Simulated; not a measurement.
**A convergence test on GaS (P6_3/mmc): k mesh of the density**

Aim: see how gap, energy and time of GaS (P6_3/mmc) follow the k mesh of the density.

Method: DFT, PBE, plane waves, PAW.

### Step 1. Set-up

Symmetry: P6_3/mmc, No. 194, hexagonal system. The conventional cell has a = 3.585 Å, b = 3.585 Å, c = 15.500 Å, α = 90.00°, β = 90.00°, γ = 120.00°. Nearest to Ga lie 3 S at 2.34 Å and 1 Ga at 2.48 Å. Nearest to S lie 3 Ga at 2.34 Å. Farther neighbours and most contacts between anions are not listed.

The cell and positions come from the Crystallography Open Database and are kept as given unless a step says otherwise. The default PAW set here is soft_2. Its files were made with PBE.

### Step 2. k mesh of the density: 3×3×1

The input, input.yaml:

```yaml
crystal:
  lattice:
    - [3.585, 0.0, 0.0]
    - [-1.7925, 3.1047010726, 0.0]
    - [0.0, 0.0, 15.5]
  atoms:
    - { symbol: Ga, position: [0.3333333333, 0.6666666667, 0.17] }
    - { symbol: Ga, position: [0.6666666667, 0.3333333333, 0.67] }
    - { symbol: Ga, position: [0.3333333333, 0.6666666667, 0.33] }
    - { symbol: Ga, position: [0.6666666667, 0.3333333333, 0.83] }
    - { symbol: S, position: [0.3333333333, 0.6666666667, 0.6] }
    - { symbol: S, position: [0.6666666667, 0.3333333333, 0.1] }
    - { symbol: S, position: [0.3333333333, 0.6666666667, 0.9] }
    - { symbol: S, position: [0.6666666667, 0.3333333333, 0.4] }
kpoints:
  mp_grid: { grid: [3, 3, 1] }
  band_path:
    path:
      - [0.0, 0.0, 0.0]
      - [0.5, 0.0, 0.0]
      - [0.33333333, 0.33333333, 0.0]
      - [0.0, 0.0, 0.5]
      - [0.5, 0.0, 0.5]
      - [0.33333333, 0.33333333, 0.5]
    npoints: 1
hamiltonian:
  xc: pbe
scf:
  occupations: { method: fixed }
  n_extra_bands: 6
output:
  eigenvalues: true
```

The run is started by

```
dft run input.yaml --threads 3 --pin off --max-ram 92160MiB --backend cuda --events-out ev --progress --plain --runs-dir out --devices 1 --max-vram 13GiB
```

Numbers of over 12 decimals in the logs are rounded to 6 here.

Output:

```text
scf.n_extra_bands = 6 over 38 filled bands (N_el = 76.0): the run solves 44 bands
GPUs: using 1 of 1 available (devices: 1).
Engine: dft, x86_64-unknown-linux-gnu
Pseudopotentials: kind: paw
Pseudopotential: Ga, paw, valence charge 13, recommended cutoff 420 eV (normal), Ga.paw
Pseudopotential: S, paw, valence charge 6, recommended cutoff 420 eV (normal), S.paw
Functional definition: PBE
  parameter kappa = 0.804
  parameter beta = 0.066725
  exchange = pbe_x(kappa = kappa, mu = beta*pi^2/3)
  correlation = pbe_c(beta = beta)
device memory: the entry about to start is reckoned to put 3.2 GiB on a device that reports 71.1 GiB free (of which the cap on the GPU budget leaves the run 13.0 GiB)
GPU FFT provider: cuFFT
GPU libraries: cuBLAS 13.8.2, cuFFT 12.4.0, cuSOLVER 12.3.4
Crystal: 8 atoms, lattice volume = 172.520 Å³
Basis set: ecut = 420 eV, 3333 PW (Γ)
Bands: 44, of which v1, the nominal top of the filled ones, is band 38 counted from 1 (37 counted from 0)
Symmetry: 24 space group operations
Space group: P63/mmc (ITA 194), of the structure as read, at distance tolerance 5.6e-5 Å
k-points: 3 of 9
Non-local potential: Ga, projectors of the file, l = 0: 2, l = 1: 2, l = 2: 3, l = 3: 1
Non-local potential: S, projectors of the file, l = 0: 2, l = 1: 2, l = 2: 2
PAW form: soft (Blöchl's): semilocal exchange-correlation on the pseudo side does not see the compensation charge
PAW one-centre angular grid: Ga, 590 points (default); XC on 64 Gauss nodes
PAW one-centre angular grid: S, 110 points (default); XC on 64 Gauss nodes
Initial density: superposition of atomic densities (neutral atoms: chi_scale 0, normalization atom), corrected by the library's trained network
Initial wavefunctions: pseudopotential atomic-orbital guess
GPU buffer pool allocated for 62208 grid points (all kernels)
GPU transforms: local potential and band sums: pruned to the plane-wave sphere, on 24×24×108
Functional: x = pbe(κ = 0.804, μ = 0.219515), c = pbe(β = 0.066725)
SCF iter   1: F=—  HF=-18744.655895 eV  |F-HF|=—  |Δ(HF+E_count)|=         —  Δρ=2.95e-3  dr2=2.19e-2  ethr=1.77e-3  ⟨swp⟩=4.7  Hψ=452  notcnv=0  defer=12
preconditioner: auto → Resta (q_TF=auto, 2.380 Å⁻¹)  ε∞=4.3  [insulator: Δε(μ)=1.632 eV  Ē_g=13.527 eV  n_scr=52 (ndim 8)  ℏωp=24.6 eV  f_vac=0.035  ε∞_Penn≈4.3]
SCF iter   2: F=—  HF=-18744.652519 eV  |F-HF|=—  |Δ(HF+E_count)|=   3.38e-3  Δρ=1.40e-3  dr2=3.16e-3  ethr=2.89e-5  ⟨swp⟩=2.0  Hψ=231  notcnv=0  defer=12
SCF iter   3: F=—  HF=-18744.653091 eV  |F-HF|=—  |Δ(HF+E_count)|=   5.72e-4  Δρ=5.24e-4  dr2=5.21e-4  ethr=4.16e-6  ⟨swp⟩=3.0  Hψ=186  notcnv=0  defer=12
SCF iter   4: F=—  HF=-18744.653440 eV  |F-HF|=—  |Δ(HF+E_count)|=   3.49e-4  Δρ=1.57e-4  dr2=4.50e-5  ethr=6.85e-7  ⟨swp⟩=2.0  Hψ=245  notcnv=0  defer=12
SCF iter   5: F=—  HF=-18744.653609 eV  |F-HF|=—  |Δ(HF+E_count)|=   1.69e-4  Δρ=7.99e-5  dr2=9.76e-6  ethr=5.92e-8  ⟨swp⟩=2.0  Hψ=240  notcnv=0  defer=8
SCF iter   6: F=—  HF=-18744.653625 eV  |F-HF|=—  |Δ(HF+E_count)|=   1.55e-5  Δρ=1.84e-5  dr2=6.89e-7  ethr=1.28e-8  ⟨swp⟩=2.0  Hψ=240  notcnv=0  defer=8
SCF iter   7: F=-18744.653627 eV  HF=-18744.653626 eV  |F-HF|=9.71e-8  |Δ(HF+E_count)|=   1.69e-6  Δρ=3.83e-6  dr2=3.64e-8  ethr=1.32e-10  ⟨swp⟩=8.7  Hψ=512  notcnv=0
SCF 1 converged in 7 iterations: F = -18744.653627 eV  dr2 = 3.64e-8
[...]
device memory: the entry about to start is reckoned to put 2.4 GiB on a device that reports 72.3 GiB free (of which the cap on the GPU budget leaves the run 13.0 GiB)
NSCF: frozen V_eff on 6 k-points
SCF converged after 7 iterations
Free energy (F): -18744.653627 eV
Harris-Foulkes:  -18744.653626 eV  (|F-HF|=9.71e-8)
Internal energy: -18744.653627 eV  (E = F + TS)
E sigma→0 (E₀):  -18744.653627 eV
Fermi energy:    6.406456 eV
--- Per-component energies (eV) ---
  E_band       = -312.845396
  E_kinetic    = 892.166898
  E_local      = -9995.728945  (includes V_loc(G=0)·N_el)
  E_nonlocal   = 1815.727526
  E_hartree    = 4612.840464
  E_xc         = -664.248980
  E_vxc        = -580.957793  (∫ρ·V_xc dr)
  E_paw        = -10359.637365  (= ΣΔE_a)
  E_vpaw       = -1669.732688  (= ΣTr[D̂ρ^β])
  E_aug_tail   = -0.000440  (compensation charges beyond the density's cutoff)
  E_ewald      = -5045.772784
  E_smearing   = -0.000000  (= −TS)
  E_closure    = -0.000000  (closes the sum)
  Σ components = -18744.653627   (vs F -18744.653627, Δ=0.00e0)
--- Band table (eV) ---
  k-point 0: bands = [... 34 lower, 4.9437, 5.0000, 5.0000, 6.4065, 8.0322, 8.7309, 9.2188, 9.4292, ... 2 higher]
  k-point 1: bands = [... 34 lower, 4.0490, 4.0815, 5.1997, 5.2933, 8.1999, 8.6543, 8.7418, 9.0497, ... 2 higher]
  k-point 2: bands = [... 34 lower, 4.0402, 4.0402, 4.4317, 4.4317, 8.1522, 8.6817, 9.5565, 9.5565, ... 2 higher]
```

It took 7.5 s on 1 × NVIDIA H100 80GB HBM3 (shared by 6 runs) with 3 threads of AMD EPYC 7R13 (Zen 3), shared host; peak memory 0.91 GiB.

The column dr2 measures how far the density is from self-consistency, as an energy; F and HF (Harris–Foulkes) agree once it is small.

Numbers from this step:

- gap: 1.549 eV
- valence top at: Γ
- conduction bottom at: M
- least direct gap: 1.626 eV

The gap is indirect, with the least direct gap 0.08 eV higher.

### Step 3. k mesh of the density: 6×6×2

Changes to input.yaml since step 2:

```diff
@@ -15,3 +15,3 @@
 kpoints:
-  mp_grid: { grid: [3, 3, 1] }
+  mp_grid: { grid: [6, 6, 2] }
   band_path:
```

Output:

```text
[...]
GPUs: using 1 of 1 available (devices: 1).
[...]
GPU FFT provider: cuFFT
GPU libraries: cuBLAS 13.8.2, cuFFT 12.4.0, cuSOLVER 12.3.4
Crystal: 8 atoms, lattice volume = 172.520 Å³
Basis set: ecut = 420 eV, 3333 PW (Γ)
Bands: 44, of which v1, the nominal top of the filled ones, is band 38 counted from 1 (37 counted from 0)
[... 1 set-up line as in the run before ...]
[...]
k-points: 14 of 72
[...]
--- Band table (eV; the first three rows and the last of 14) ---
  k-point 0: bands = [... 34 lower, 4.9022, 4.9270, 4.9270, 6.3522, 7.9957, 8.6947, 9.1915, 9.4005, ... 2 higher]
  k-point 1: bands = [... 34 lower, 4.8969, 4.8969, 5.6258, 5.6258, 8.4362, 8.4362, 9.2779, 9.2779, ... 2 higher]
  k-point 2: bands = [... 34 lower, 4.4525, 4.5881, 5.2770, 6.1373, 9.0820, 9.3545, 9.4472, 9.7249, ... 2 higher]
  k-point 13: bands = [... 34 lower, 3.8033, 3.8033, 4.5171, 4.5171, 8.3517, 8.3517, 9.4115, 9.4115, ... 2 higher]
[key lines of the parts left out:]
SCF converged after 7 iterations
Free energy (F): -18745.455248 eV
Fermi energy:    6.352180 eV
```

Run time: 6.4 s. Hardware: 1 × NVIDIA H100 80GB HBM3 (shared by 6 runs) with 3 threads; peak memory 0.91 GiB; 4.1 s of CPU time.

Numbers from this step:

- gap: 1.576 eV
- valence top at: Γ
- conduction bottom at: M
- least direct gap: 1.643 eV

The gap is 1.576 eV, +0.027 eV from the run before at this level.

### Step 4. k mesh of the density: 12×12×2 (the default)

input.yaml, the sections that differ from step 3:

```yaml
kpoints:
  mp_grid: { grid: [12, 12, 2] }
  band_path:
    path:
      - [[0.0, 0.0, 0.0], [0.5, 0.0, 0.0], [0.33333333, 0.33333333, 0.0], [0.0, 0.0, 0.0], [0.0, 0.0, 0.5], [0.5, 0.0, 0.5], [0.33333333, 0.33333333, 0.5], [0.0, 0.0, 0.5]]
      - [[0.5, 0.0, 0.5], [0.5, 0.0, 0.0]]
      - [[0.33333333, 0.33333333, 0.5], [0.33333333, 0.33333333, 0.0]]
    npoints: 10
scf:
  occupations: { method: fermi_dirac, width: 0.02 }
  n_extra_bands: 6
output:
  eigenvalues: true
  write_density: true
  write_potential: true
  elf: true
  volumetric_format: npy
# crystal, hamiltonian: as in step 3
```

Output:

```text
[...]
GPUs: using 1 of 1 available (devices: 1).
[...]
GPU FFT provider: cuFFT
GPU libraries: cuBLAS 13.8.2, cuFFT 12.4.0, cuSOLVER 12.3.4
Crystal: 8 atoms, lattice volume = 172.520 Å³
Basis set: ecut = 420 eV, 3333 PW (Γ)
Bands: 44, of which v1, the nominal top of the filled ones, is band 38 counted from 1 (37 counted from 0)
[... 1 set-up line as in the run before ...]
[...]
k-points: 38 of 288
[...]
--- Band table (eV; the first three rows and the last of 38) ---
  k-point 0: bands = [... 34 lower, 4.9008, 4.9241, 4.9241, 6.3503, 7.9944, 8.6933, 9.1905, 9.3995, ... 2 higher]
  k-point 1: bands = [... 34 lower, 4.8940, 4.8940, 5.6242, 5.6242, 8.4349, 8.4349, 9.2769, 9.2769, ... 2 higher]
  k-point 2: bands = [... 34 lower, 4.7234, 4.8291, 5.1342, 6.3063, 8.4434, 9.0118, 9.5716, 9.7765, ... 2 higher]
  k-point 37: bands = [... 34 lower, 3.8017, 3.8017, 4.5159, 4.5159, 8.3510, 8.3510, 9.4104, 9.4104, ... 2 higher]
[key lines of the parts left out:]
SCF converged after 7 iterations
Free energy (F): -18745.469827 eV
Fermi energy:    7.129680 eV
```

Elapsed: 11 s, on 1 × NVIDIA H100 80GB HBM3 (shared by 6 runs) with 3 threads; peak memory 0.99 GiB; 5.2 s of CPU time.

Numbers from this step:

```
gap                  : 1.577 eV
valence top at       : Γ
conduction bottom at : M
least direct gap     : 1.644 eV
```

The gap is 1.577 eV, +0.001 eV from the run before at this level.

### Step 5. The series

Differences are against the last row; a negative gap means that bands overlap, and a run with a band path holds that path's time. Times are wall times on 1 × NVIDIA H100 80GB HBM3 (shared by 6 runs) with 3 threads of AMD EPYC 7R13 (Zen 3), shared host, good to a factor of about two.

| k mesh of the density | gap (eV) | direct gap (eV) | gap error (eV) | energy error (meV/atom) | irreducible k | time |
| --- | --- | --- | --- | --- | --- | --- |
| 3×3×1 | 1.549 | 1.626 | −0.028 | +102.0 | 3 | 7.5 s |
| 6×6×2 | 1.576 | 1.643 | −0.001 | +1.8 | 14 | 6.4 s |
| 12×12×2 | 1.577 | 1.644 | +0.000 | +0.0 | 38 | 11 s |

### Step 6. What came out

```
3×3×1   : 1.549 eV
6×6×2   : 1.576 eV
12×12×2 : 1.577 eV
```

In words: The gap holds to 0.02 eV from 6×6×2 on. At 3×3×1 the gap is off by −0.028 eV and the energy by +102 meV/atom. The gap is read over the mesh and added points near the edges, so meshes differ mainly through the density and, for a hybrid, the exchange operator.

[Paths, hosts, dates, memory and timing lines, banners, echoed tables and standing remarks are left out of the program output.]

[Logs are printed without paths, hosts, clocks, repeated set-up lines and the standing remarks that a program may print on its own settings, such as how far it seeks lower states.]

[Runs of the session that timed out or met a known fault of the program may be left out.]

[Cells called generated may have been cut or substituted from an entry of the Crystallography Open Database or the Materials Project.]

[Hosts, paths, dates, database ids (printed as entryN), source tags and the programs' standing remarks are cut or masked in the printed files.]
